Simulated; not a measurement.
# Lattice dynamics of C (Fd-3m, 2 atoms in the cell), part 2 of 2

How does C (Fd-3m, 2 atoms in the cell) vibrate, and is this structure a minimum?

DFT PBE, scalar-relativistic, plane waves, PAW.

So far. Step 3 (Tight relaxation): The forces vanish by symmetry and the pressure is 0.000 GPa, within the tolerances set. The cell now holds 5.69 Å³/atom. The relaxed cell has a = 3.572 Å (conventional setting).

## Step 4: Modes at Γ

The zone centre is the only wavevector solved here; it holds the modes that light can see, as far as symmetry allows. The response to a homogeneous field gives the Born charges and the dielectric tensor.

File input.yaml:

```yaml
crystal:
  lattice:
    - [0.0, 1.7857733055, 1.7857733055]
    - [1.7857733055, 0.0, 1.7857733055]
    - [1.7857733055, 1.7857733055, 0.0]
  atoms:
    - { symbol: C, position: [0.0, 0.0, 0.0] }
    - { symbol: C, position: [0.25, 0.25, 0.25] }
kpoints:
  mp_grid: { grid: [10, 10, 10] }
hamiltonian:
  xc: pbe
scf:
  occupations: { method: fixed }
output:
  eigenvalues: true
phonons:
  method: dfpt
  dielectric: true
  rigid_motions: translations
```

Run with:

```
dft run input.yaml --threads 4 --pin off --max-ram 8192MiB --backend cpu --events-out ev --progress --plain --runs-dir out
```

Numbers of over 12 decimals in the logs are rounded to 6 here.

What it wrote:

```text
[...]
Crystal: 2 atoms, lattice volume = 11.390 Å³
Basis set: ecut = 420 eV, 229 PW (Γ), exchange–correlation on 40×40×40 points (8 copies of the dense FFT grid, shifted against one another)
Bands: 8, of which v1, the nominal top of the filled ones, is band 4 counted from 1 (3 counted from 0)
Symmetry: 48 space group operations
k-points: 171 of 1000 (irreducible under 4 space group operations, time reversal used)
[...]
SCF iter   1: F=—  HF=-501.615523 eV  |F-HF|=—  |Δ(HF+E_count)|=         —  Δρ=1.81e-3  dr2=1.13e-4  ethr=1.77e-3  ⟨swp⟩=3.9  Hψ=8143  notcnv=0  defer=261
[...]
SCF iter   6: F=-501.615613 eV  HF=-501.615613 eV  |F-HF|=3.17e-11  |Δ(HF+E_count)|=  8.47e-10  Δρ=1.06e-6  dr2=8.42e-11  ethr=1.25e-12  ⟨swp⟩=5.5  Hψ=8314  notcnv=0
SCF 1 converged in 6 iterations: F = -501.615613 eV  dr2 = 8.42e-11
[...]
NSCF: frozen V_eff on 2 k-points
DFPT response loops at Γ: preconditioner auto → none (the input reference at scf.mixing.eps_inf says where Resta's filter doesn't serve); β = 0.50; Broyden in place of MSR1
── the response to a field inside a basis, on 10×10×10 k-points: an SCF that follows is theirs, and a resumed run solves both again ──
Bands: 5, of which v1, the nominal top of the filled ones, is band 4 counted from 1 (3 counted from 0)
k-points: 110 of 1000 (irreducible under 12 space group operations)
[...]
Eigensolver: Dense (110 Hₖ)
SCF iter   1: F=—  HF=-501.620152 eV  |F-HF|=—  |Δ(HF+E_count)|=         —  Δρ=7.91e-4  dr2=1.04e-5  ethr=1.00e-1
[...]
SCF iter   3: F=-501.620165 eV  HF=-501.620165 eV  |F-HF|=1.57e-8  |Δ(HF+E_count)|=   3.69e-6  Δρ=2.32e-5  dr2=9.31e-9  ethr=2.93e-8
SCF 1 converged in 3 iterations: F = -501.620165 eV  dr2 = 9.31e-9
[...]
SCF converged after 6 iterations
Free energy (F): -501.615613 eV
[...]
Internal energy: -501.615613 eV  (E = F + TS)
E sigma→0 (E₀):  -501.615613 eV
Fermi energy:    13.243893 eV
[...]
--- Band table (eV; the first three rows and the last of 171) ---
[...]
--- Phonons (Γ-DFPT): 1 representative perturbation + reference, on 171 of 1000 k-points (Σ response iterations 3) ---
  k mesh reduced under 4 symmetry operations, with k and −k counted as one. Each operation leaves every solved perturbation unchanged. A smaller set is not considered because the run solves the response to a homogeneous field
  ASR residual: 2.630e-4 → 0.000e0 eV/Å²; symmetrization residual: 6.395e-14 eV/Å²
  ASR residual per site (eV/Å²): 2.63e-4 2.63e-4
  Γ frequencies (cm⁻¹): 0.00 0.00 0.00 1289.98 1289.98 1289.98
  ε∞ (high-frequency dielectric tensor):
        5.850341     0.000000    -0.000000
        0.000000     5.850341    -0.000000
       -0.000000    -0.000000     5.850341
  ε⁰ (static dielectric tensor: ions relaxed, cell fixed):
        5.850341    -0.000000    -0.000000
       -0.000000     5.850341    -0.000000
       -0.000000    -0.000000     5.850341
  ε⁰ − ε∞ (ionic part):
        0.000000    -0.000000    -0.000000
       -0.000000     0.000000     0.000000
       -0.000000     0.000000     0.000000
  softest optical mode at Γ: 1289.98 cm⁻¹; the repairs (sum rule, projections) moved no ω² at Γ by more than (2.44 cm⁻¹)²
  Born effective charges Z* (e; rows j = field, columns β = displacement):
    site 0:
         0.00000    0.00000    0.00000
        -0.00000    0.00000   -0.00000
        -0.00000   -0.00000    0.00000
    site 1:
         0.00000   -0.00000   -0.00000
         0.00000    0.00000    0.00000
         0.00000    0.00000    0.00000
  Z* charge neutrality: 6.478e-4 e pre-enforcement
  solved inside a basis spanned on kpoints, on 10×10×10 k-points, its susceptibility summed on 14×14×14: ε∞ is read to err by 1.6e-2, Z* by 4.5e-3 e (field_mesh: kpoints solves on kpoints)
  optical modes at Γ without the LO–TO term, one row a degenerate level:
      ω (cm⁻¹)  modes    IR ((D/Å)²/amu)
       1289.98      3             0.0000
  optical modes at Γ + LO–TO along q̂ = [1.0000, 0.0000, 0.0000]:
      ω (cm⁻¹)  modes    IR ((D/Å)²/amu)
       1289.98      3             0.0000
  optical modes at Γ + LO–TO along q̂ = [0.0000, 1.0000, 0.0000]:
      ω (cm⁻¹)  modes    IR ((D/Å)²/amu)
       1289.98      3             0.0000
  optical modes at Γ + LO–TO along q̂ = [0.0000, 0.0000, 1.0000]:
      ω (cm⁻¹)  modes    IR ((D/Å)²/amu)
       1289.98      3             0.0000
```

Elapsed: 9.8 s, on 4 threads of Intel Xeon at 2.50GHz (Skylake/Cascade Lake), shared host; peak memory 0.41 GiB; 33 s of CPU time.

In the SCF lines HF is the Harris–Foulkes energy and dr2 the Hartree energy of the density residual, in eV; the loop may stop once dr2 is under the threshold and the program's other checks hold. Hψ counts applications of the Hamiltonian.

This step gave:

- sum-rule residual before enforcement: 2.63e-4 eV/Å²
- miss of the charge sum rule: 6.48e-4 e
- estimated error of the dielectric tensor: 0.01631
- estimated error of the Born charges: 0.004486 e
- point group: m-3m
- highest optical mode at the zone centre (no LO-TO term): 1290 cm⁻¹
- lowest optical zone-centre mode: 1290 cm⁻¹
- mean high-frequency dielectric constant: 5.850
- largest Born charge (third of the trace): 0 e
- mean static dielectric constant: 5.850
- top of the zone-centre spectrum with the field: 1290 cm⁻¹

Patterns of degenerate modes are one choice out of their space. Modes at Γ:

| mode | frequency (cm⁻¹) | symmetry |
| --- | --- | --- |
| 1 | 0.0 | acoustic |
| 2 | 0.0 | acoustic |
| 3 | 0.0 | acoustic |
| 4 | 1290.0 | T2g |
| 5 | 1290.0 | T2g |
| 6 | 1290.0 | T2g |

Displacements in mode 5 (1290.0 cm⁻¹), the largest set to 1:
```
C1   0.00  1.00  0.34
C2   0.00 -1.00 -0.34
```

Optical modes at the zone centre, without and with the macroscopic field of the longitudinal modes; each column is sorted by frequency, so a row need not hold one and the same mode. Modes with and without the field, by row:

| rank among optical modes | no field (cm⁻¹) | q along (1, 0, 0) (cm⁻¹) |
| --- | --- | --- |
| 1 | 1290 | 1290 |
| 2 | 1290 | 1290 |
| 3 | 1290 | 1290 |

The Born charge (rows field, columns displacement) vanishes on all sites.

High-frequency dielectric tensor:

```
5.85 0.00 0.00
0.00 5.85 0.00
0.00 0.00 5.85
```

Static dielectric tensor (ions relaxed, fixed cell):

```
5.85 0.00 0.00
0.00 5.85 0.00
0.00 0.00 5.85
```

Before it was imposed, the acoustic sum rule was missed by 2.6e-4 eV/Å² and the charge sum rule by 6.5e-4 e. Small misses are needed for a sound result but don't prove that mesh and cutoff are converged. The lowest optical mode is real, 1290 cm⁻¹.

## Step 5: Summary of results

```
space group after relaxation (within 0.01 Å)            : Fd-3m
volume per atom                                         : 5.69 Å³
gap on the k-mesh                                       : 4.17 eV
highest optical mode at the zone centre (no LO-TO term) : 1290 cm⁻¹
top of the zone-centre spectrum with the field          : 1290 cm⁻¹
lowest optical zone-centre mode                         : 1290 cm⁻¹
mean high-frequency dielectric constant                 : 5.85
mean static dielectric constant                         : 5.85
largest Born charge (third of the trace)                : 0 e
imaginary modes at Γ (the only wavevector solved)       : none
```

The structure is stable against zone-centre distortions, since no mode there is imaginary; other wavevectors were not solved, so zone-boundary instabilities are untested. The optical modes at Γ form one degenerate level at 1290 cm⁻¹. No dispersion was computed. No mode is infrared active. The macroscopic field leaves the top of the zone-centre spectrum where it is. Lattice motion adds next to nothing to the dielectric constant. These are harmonic frequencies at zero temperature: anharmonic shifts, linewidths and thermal expansion are left out.

Calculation against experiment:

```
                                      quantity  measured        PBE, PAW
                        lattice constant a (Å)    3.5669  3.572 (+0.1 %)
Raman mode, first-order diamond Raman … (cm⁻¹)    1332.9   1290 (-3.2 %)
```

Measured values from arxiv:1902.02958 (2019) and pmc:7655941 (2020).

Verdict: The lattice constant a is off by +0.1 %: good agreement. The Raman mode is off by -3.2 %: fair agreement. The grades are ours: good and fair within 0.7 and 1.5 % for the lattice constant a and 3 and 7 % for the Raman mode. 1 further measured lines are left out: they lack a usable label, or no computed mode of their label or degeneracy could be paired (by label, or within 15 % without labels). For lattice constants and Raman mode the calculation has a static lattice, without zero-point motion or thermal expansion.

[Logs are printed without paths, hosts, clocks, repeated set-up lines and the standing remarks that a program may print on its own settings, such as how far it seeks lower states.]

[Hosts, paths, dates, database ids (printed as entryN), source tags and the programs' standing remarks are cut or masked in the printed files.]
